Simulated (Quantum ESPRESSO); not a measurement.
# Angle-resolved view of the (110) face of bcc W (10-atom slab), part 5 of 5

Wanted: the bands by layer, the work function or ionisation potential, and valence spectra of the (110) face of bcc W (10-atom slab). Spin–orbit coupling is left out of the bands unless a step names it.

From the literature, measured:
- Work function, clean W(110), literature thermionic value: 5.25 eV (thermionic emission (literature); single crystal used for calibration; Literature thermionic value used here to calibrate the spectrometer). Quoted in “Viable thermionic emission from graphene-covered metals”, 2012, arxiv:1204.5260.
- Band energy, binding energy below Fermi level of the Dirac-like surface resonance crossing at surface Gamma (kx = 0, ky = 0): 1.25 eV (spin-resolved time-of-flight momentum microscopy (ARPES); clean W(110) single-crystal surface; Surface resonance overlapping bulk bands, not a true gap state; crossing energy read from momentum-microscopy band sections.). “Spin texture of time-reversal symmetry invariant surface states on W(110)”, 2016, pmc:4942615.
- Relaxation, clean W(110), change of first interlayer spacing d12: -3.1 % (earlier experiment quoted in table; clean W(110) surface; quoted from earlier experiment; caption says percentage is of the bulk lattice constant, not explicitly of the interlayer spacing). Quoted in “Strain relaxation in small adsorbate islands: O on W(110)”, 2008, arxiv:0804.3953.

Quantum ESPRESSO 7.5; DFT, PBEsol, plane waves, ultrasoft GBRV pseudopotentials, scalar-relativistic.

So far, work function, upper face (eV): step 4 (planar potential and vacuum level) 4.91.

## 6. Bands by layer (continued)

A(k,E), top over k along the path and E. Zero: Fermi level.

Ten even steps from '0' (0.02 eV⁻¹) to '9' (2.64 eV⁻¹), each cell a mean:
```
336533200254534743320123221123
212321210245411332122233221123
210312222643230221223444311232
120224436643211032443543322341
120144346331111024335310265321
222044375620123025345100434412
123336897511112243786323422221
224668878211122557888976222333
235765447322223675445653233432
136642234432114653223553334321
465432232332356532223466444454
754433311222465443331245555657
321111100221221111110033456433
011000000232101100000133477321
233200001555433310000224765433
322310003254322230000324310333
322130012135432122003112000133
432123131123443113123111000024
222113411111123111431110000002
001111111100000211111110000000
000111011000000111001100000000
000110011000000011001100000000
```
Columns: k along the path (Å⁻¹) from 0 to 6.16 (not evenly spaced); rows upwards: E (eV) from -7.7 to 1.71.

A(k,E), middle over k along the path and E. Zero: Fermi level.

Ten even steps from '0' (0.03 eV⁻¹) to '9' (4.63 eV⁻¹), each cell a mean:
```
223533200032222543320022211122
001432210122101243131122221121
000111121332100011113332221210
200011133443310011113422212212
110012224411220001222100100012
120012233411121002222000200021
121024555111112012452001100211
122246788121112135678323111322
225765455421222665557953332432
124752234321112664223563434221
135432222221124442223354244331
666432211122366543221235554655
531111100211342111210122334445
000000000211100000000032256211
112100000442111200000123687311
211200002355311220000214621432
321110012135421121001113000233
331121021113432112012111000033
342112320112334111331110000013
002101111100001200110110000000
001100001100000110000100000000
000100001000000110000100000000
```
Columns: k along the path (Å⁻¹) from 0 to 6.16 (not evenly spaced); rows upwards: E (eV) from -7.7 to 1.71.

Peaks of A(k,E) at the labelled points: for each region the eleven nearest the zero at most, each over 6 % of that point's highest, and the highest may be left out; weight and spread sum the levels within three half widths or 0.3 eV, so near peaks share levels. Peaks of the spectral function, the first 40 of 148 rows:

```tsv
point	weight on	E (eV)	A (1/eV)	weight near the peak	rms spread of levels (eV)
(½,0)	total	-6	6.468	6	0.241
(½,0)	total	-5.62	5.799	6	0.327
(½,0)	total	-5.18	5.437	4	0.222
(½,0)	total	-4.68	5.105	2	0
(½,0)	total	-3.46	11.31	8	0.154
(½,0)	total	-1.98	4.993	2	0
(½,0)	total	-1.44	4.957	2	0
(½,0)	total	-0.66	4.771	2	0
(½,0)	total	0.14	4.763	2	0
(½,0)	total	0.98	4.954	2	0
(½,0)	top	-5.18	1.012	0.845	0.218
(½,0)	top	-4.68	1.402	0.588	0
(½,0)	top	-3.1	2.335	1.816	0.181
(½,0)	top	-3.02	2.334	1.816	0.181
(½,0)	top	-1.98	0.84	0.314	0
(½,0)	top	-1.44	1.138	0.473	0
(½,0)	top	-0.68	0.952	0.399	0
(½,0)	top	0.14	0.68	0.262	0
(½,0)	top	0.98	1.594	0.689	0
(½,0)	middle	-6.2	2.494	1.291	0.093
(½,0)	middle	-5.62	1.762	1.725	0.299
(½,0)	middle	-5.18	2.081	1.458	0.219
(½,0)	middle	-4.7	0.805	0.232	0
(½,0)	middle	-3.46	4.083	2.863	0.142
(½,0)	middle	-1.98	1.8	0.758	0
(½,0)	middle	-1.44	1.249	0.481	0
(½,0)	middle	-0.66	1.186	0.478	0
(½,0)	middle	0.14	2.189	0.976	0
(½,0)	middle	0.98	0.624	0.181	0
Γ	total	-6.22	6.954	4	0.085
Γ	total	-3.46	5.026	3	0.115
Γ	total	-3.02	3.785	4	0.298
Γ	total	-2.64	3.551	3	0.301
Γ	total	-2.24	4.029	4	0.321
Γ	total	-1.22	13.08	11	0.222
Γ	total	-0.38	4.341	2	0.087
Γ	total	0.42	4.138	3	0.183
Γ	total	0.68	3.59	3	0.183
Γ	total	1.18	3.406	3	0.194
Γ	total	1.62	6.621	4	0.101
```

States with weight above 0.08 nearest the zero at (½,0) of the zone, within the window kept, -8.0 to 1.7 eV (levels that the program groups as degenerate share a row):

```tsv
E (eV)	weight, total	weight, top	weight, middle
-3.55	2.00	0.15	0.94
-3.47	2.00	0.26	0.55
-3.34	2.00	0.20	0.91
-3.14	2.00	0.63	0.47
-2.96	2.00	0.73	0.18
-1.98	2.00	0.31	0.76
-1.43	2.00	0.47	0.48
-0.67	2.00	0.40	0.48
0.15	2.00	0.26	0.98
0.98	2.00	0.69	0.18
```

States with weight above 0.08 nearest the zero at Γ of the zone, within the window kept, -8.0 to 1.7 eV (levels that the program groups as degenerate share a row):

```tsv
E (eV)	weight, total	weight, top	weight, middle
-1.17	2.00	0.85	0.05
-1.14	1.00	0.08	0.51
-1.05	1.00	0.19	0.26
-0.86	1.00	0.23	0.12
-0.41	1.00	0.29	0.32
-0.24	1.00	0.21	0.41
0.25	1.00	0.23	0.32
0.44	1.00	0.39	0.05
0.70	1.00	0.27	0.23
1.16	1.00	0.16	0.27
```

States with weight above 0.08 nearest the zero at (½,½) of the zone, within the window kept, -8.0 to 1.7 eV (levels that the program groups as degenerate share a row):

```tsv
E (eV)	weight, total	weight, top	weight, middle
-3.55	2.00	0.15	0.94
-3.47	2.00	0.26	0.55
-3.34	2.00	0.20	0.91
-3.14	2.00	0.63	0.47
-2.96	2.00	0.73	0.18
-1.98	2.00	0.31	0.76
-1.43	2.00	0.47	0.48
-0.67	2.00	0.40	0.48
0.15	2.00	0.26	0.98
0.98	2.00	0.69	0.18
```

## 7. Results

| Quantity | Value |
| --- | --- |
| work function | 4.91 eV |
| W 5d centre of the filled part above −10 eV, from the plotted curve, middle | -3.17 eV |
| W 5d centre of the filled part above −10 eV, from the plotted curve, layer 3 | -3.14 eV |
| W 5d centre of the filled part above −10 eV, from the plotted curve, layer 1 | -2.47 eV |

In words: The Fermi level of the (110) face of bcc W (10-atom slab) lies 4.91 eV below the vacuum. Only the strongest levels a point were stored, too few to count surface states. At 21.2 eV the valence spectrum has its highest listed peaks within 10.8 eV at 0.2 eV (W 5d), 1.9 eV (W 5d), 3.1 eV (W 5d) and 4.6 eV (W 5d). At 1486.7 eV the valence spectrum has its highest listed peaks within 11 eV at 0.2 eV (W 5d), 2.0 eV (W 5d), 3.2 eV (W 5d) and 4.6 eV (W 5d). The shell named is the one with most of the intensity, cross sections included, not always the one with most states there. Against experiment, the work function is 4.91 eV here and 5.25 eV measured (quoted in “Viable thermionic emission from graphene-covered metals”, 2012, arxiv:1204.5260), 0.34 eV lower in the calculation. Papers on this face give 5.22 to 5.25 eV, so a single measurement carries that much doubt. Small or evenly spaced maxima in the DOS and spectra can be ripples of the k-mesh or the slab's few quantum-well levels. Spin–orbit coupling is left out, which matters for the heavy atoms here.

Wall times in the study that this comes from, which may hold more runs than are used here (PBEsol, W, 10 atoms, cutoff 544.2 eV), on shared hosts:

| program | run | k-mesh | hardware | wall time |
| --- | --- | --- | --- | --- |
| Quantum ESPRESSO's pw.x | relaxation of atoms (stopped at its time limit) | 14×14×1 | 4 MPI ranks of Arm Neoverse V2 | 26 min |
| Quantum ESPRESSO's pw.x | SCF | 16×16×1 | 4 MPI ranks of Arm Neoverse V2 | 7.4 min |
| Quantum ESPRESSO's pp.x and average.x | post-processing | 16×16×1 | 1 thread of Arm Neoverse V2 | 1.9 s |
| Quantum ESPRESSO's projwfc.x | projections | 16×16×1 | 4 MPI ranks of Arm Neoverse V2 | 8.6 s |
| Quantum ESPRESSO's pw.x | bands at fixed density | – | 4 MPI ranks of Arm Neoverse V2 | 2.6 min |

Each time is that of one step. Some steps read the files of earlier runs, which need not all be listed here.

[Logs are printed without paths, hosts, clocks, repeated set-up lines and the standing remarks that a program may print on its own settings, such as how far it seeks lower states.]

[Hosts, paths, dates, database ids (printed as entryN), source tags and the programs' standing remarks are cut or masked in the printed files.]

[Maps of the electrostatic potential energy from the unnamed code leave out the sawtooth potential of an applied field or a dipole correction, so their vacuum need not be flat; work functions include it.]
